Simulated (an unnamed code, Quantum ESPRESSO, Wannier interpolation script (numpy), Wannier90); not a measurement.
# Do two codes agree on the Hall response of Os?, part 2 of 2

Aim: run one cell of Os through two programs and see how far the Hall conductivities agree.

unnamed code, and Quantum ESPRESSO with Wannier90; PBE, plane waves, spinors with spin–orbit coupling; Wannier interpolation.

So far. Step 4 (Sums over the zone): On the meshes from coarse to fine the spin Hall component z:xy at 100 K reads -68, -33 and -52 (hbar/e) S/cm. The last step changes it by about 36 %, so the sum is not converged. Step 5 (The state with spin–orbit coupling, Quantum ESPRESSO): The run, held to time reversal, converged; its Fermi energy lies at 26.47 eV on this program's zero.

## (9) Sums over the zone

Level of this step: Wannier interpolation of PBE plane-wave DFT on spinors with spin-orbit coupling, PseudoDojo norm-conserving fully relativistic potentials; rigid bands, intrinsic parts (Wannier interpolation script (numpy)).

The same sums are made on Wannier90's model.

A script takes Wannier90's subspace and gauge as they are, with no iterations of its own, and reads the exact spin matrices. Pairs of states closer than 0.02 eV are damped in the spin and orbital sums (the key broadening serves the optics alone). Meshes are rounded to multiples of the Wannier mesh, and the results are averaged over the point group, which imposes its zeros and equalities. 

File berry.in:

```
seed = w
model = wannier90
reduce_mesh = true
fermi_energy = 26.47243
temperature = 100
threads = 2
electrons = 16
meshes = 24 24 12  54 54 27  78 78 39
outer_window = 15.13 70.27
frozen_window = 15.13 29.47
broadening = 0.2
```

Launch:

```console
> python berry.py berry.in
```

What it wrote:

```text
Wannier interpolation of Berry-phase quantities

 bands 74, functions 36, k-points 108 (6 6 3), neighbours 8
 states in the outer window: 68 to 72; frozen: 20 to 24
 subspace: Omega_I = 30.4675 A^2 [...]; least singular value of the projections 6.36e-02; [...]; share on the trial orbitals 0.9862
 total spread 52.2193 A^2
   n      centre (A)                     spread (A^2)
   1    0.0000    1.5785    1.0799     1.9933
   2    0.0000    1.5785    1.0799     1.9933
   3    0.0000    1.5785    1.0799     2.1710
   4    0.0000    1.5785    1.0799     2.1710
   5    0.0000    1.6123    1.0799     2.1720
   6    0.0000    1.6123    1.0799     2.1720
[...]
sums are averaged over 48 operations of the point group (24 with time reversal)
 Fermi level of the model for 16 electrons at 100 K: 26.3492 eV (-123 meV from the typed one)
 model ready after 7 s

 anomalous Hall conductivity at the Fermi level (S/cm)
   mesh            T = 0: yz          zx          xy    |  T: yz          zx          xy       seconds   points summed
   24   24   12          0.0         0.0         0.0  |         0.0         0.0         0.0       8.7      6912
   54   54   27          0.0         0.0         0.0  |         0.0         0.0         0.0       8.2      6480
   78   78   39          0.0         0.0         0.0  |         0.0         0.0         0.0      20.0     15876
 mesh 24 24 12: spin Hall z:xy x:yz y:zx     -58.4    -231.8    -108.2; orbital    5373.7    6406.1    5410.6; Nernst   0.000   0.000   0.000
 mesh 54 54 27: spin Hall z:xy x:yz y:zx     -48.6    -218.2     -89.8; orbital    5436.9    6395.1    5310.0; Nernst   0.000   0.000   0.000
 mesh 78 78 39: spin Hall z:xy x:yz y:zx     -64.8    -221.8     -98.7; orbital    5427.7    6404.4    5347.2; Nernst   0.000   0.000   0.000
 largest part removed by the averaging on the shifted mesh 24 24 12 (noise of model and mesh): ahc 0, shc 17, ohc 52

 at the Fermi level, T = 100 K: states below 15.991, density of states 1.088 /eV a cell
[...]
plasma energies xx yy zz (eV):    7.745    7.745    7.605
[...]
spin Hall conductivity ((hbar/e) S/cm); rows current, columns field
   x         0.0        0.0        0.0
             0.0        0.0     -221.8
             0.0       98.7        0.0
   y         0.0        0.0      221.8
             0.0        0.0        0.0
           -98.7        0.0        0.0
   z         0.0      -64.8        0.0
            64.8        0.0        0.0
             0.0        0.0        0.0
 orbital (atom-centred) Hall conductivity ((hbar/e) S/cm); rows current, columns field
   x         0.0        0.0        0.0
             0.0        0.0     6404.4
             0.0    -5347.2        0.0
   y         0.0        0.0    -6404.4
             0.0        0.0        0.0
          5347.2        0.0        0.0
   z         0.0     5427.7        0.0
         -5427.7        0.0        0.0
             0.0        0.0        0.0
[...]
done after 44 s
```

Wall time 44 s (2 threads of Arm Neoverse V2, shared host); peak memory 0.49 GiB.

Counting electrons on the dense mesh moves the Fermi energy by -123 meV from the typed one; the mesh and smearing of the self-consistent run and the miss of the model all enter. All sums of the script use the moved value.

The model follows the run's bands within 1.5 eV of the Fermi energy to 23 meV r.m.s. and 227 meV at worst, inside the 50 and 400 meV that were set as limits.

On the meshes from coarse to fine the spin Hall component z:xy at 100 K reads -58, -49 and -65 (hbar/e) S/cm. The last step changes it by about 25 %, so the sum is not converged.

## (10) The two chains compared

Potentials: PAW in the unnamed code, norm-conserving in Quantum ESPRESSO. Cutoffs 420 and 857.2 eV, self-consistent meshes 9×9×5 and 9×9×5, smearing 0.05 and 0.05 eV.

```csv
quantity,unnamed code,Quantum ESPRESSO
spin Hall conductivity ((hbar/e) S/cm),-52,-65
"miss along the path near the Fermi energy, r.m.s. (eV)",0.02003,0.0229
```

The runs together, line y:zx. Spin Hall conductivity, y:zx against shift of the Fermi energy, zero at the neutral filling; values in (hbar/e) S/cm:

```csv
shift of the Fermi energy (eV),unnamed code,Quantum ESPRESSO
-1.50,-388,-353
-1.40,-323,-309
-1.30,-198,-246
-1.20,-66.1,-196
-1.10,36.7,-35
-1.00,-28.9,52.5
-0.90,-122,18.6
-0.80,-166,-123
-0.65,-186,-167
-0.55,-215,-185
-0.45,-200,-142
-0.35,-151,-156
-0.25,-181,-165
-0.15,-113,-110
-0.05,-152,-143
0.00,-99.8,-98.7
0.05,-126,-110
0.15,-111,-88.7
0.25,-132,-110
0.35,-1.7,4
0.45,38.6,92.1
0.55,172,180
0.65,268,278
0.80,357,353
0.90,426,461
1.00,658,622
1.10,510,557
1.20,431,486
1.30,504,539
1.40,643,651
1.50,713,688
```

## (11) A check by hand

The volume an atom is 13.98 Å³, and its cube root, d = 2.41 Å, serves as a length scale. One conductance quantum over that length gives (e²/h)/d = 3.874×10⁻⁵ S / 2.41×10⁻⁸ cm = 1607 S/cm. The computed -65 (ħ/e) × S/cm is -0.04 of that. For a sample with a resistivity of 50 μΩ cm (σ = 2×10⁴ S/cm, a value assumed for the example) the spin Hall angle, θ = (2e/ħ) σ_s/σ, would be 2 × -65/20000 = -0.65 %; authors who leave out the factor 2 quote half of that.

## (12) Results

| Property | Result |
| --- | --- |
| spin Hall conductivity, the unnamed code | -52 (hbar/e) S/cm |
| spin Hall conductivity, Quantum ESPRESSO | -65 (hbar/e) S/cm |

**Reading.** The spin Hall conductivities, -52 and -65, differ by 20 % of the larger, which lies inside the last mesh step of the sums (18), so no difference between the programs is shown. In doubt for the unnamed code: the spin Hall value (on the coarsest mesh the averaging over the point group removed a part that isn't small against it). Over the scan the two curves (y:zx) lie furthest apart at a shift of -0.90 eV (-122 against 18.6), which is 20 % of the larger curve's peak. Both models are summed by one script on like meshes, so this tests the states and the Wannier functions, not the sum. The spin operators differ too: projected for the unnamed code, exact for Quantum ESPRESSO. postw90, at 0 K, on coarse meshes and at the typed Fermi energy (+123 meV from the one used above), gives a spin Hall component z:xy of -78.4 on 18×18×9; sums at 0 K on such meshes scatter, so these are rough checks. The orbital Hall values in the logs, 4048 and 5428, rest on different operators (the key l_leaves_out is set in one alone) and can't be compared. Only the intrinsic part is computed; wherever there are carriers, scattering adds side-jump and skew parts of either sign.

[Logs and program files are shortened in this print: banners, set-up blocks, solver, clock and traceback lines can be left out without a mark of their own.]

[Logs are printed without paths, hosts, clocks, repeated set-up lines and the standing remarks that a program may print on its own settings, such as how far it seeks lower states.]

[Hosts, paths, dates, database ids (printed as entryN), source tags and the programs' standing remarks are cut or masked in the printed files.]

[Where a cell is said to come from a database of computed structures, the database is the Materials Project.]

[Lattice constants of own cells that a recipe calls measured were typed without a cited source.]

[This study's Quantum ESPRESSO runs used version 7.5.]
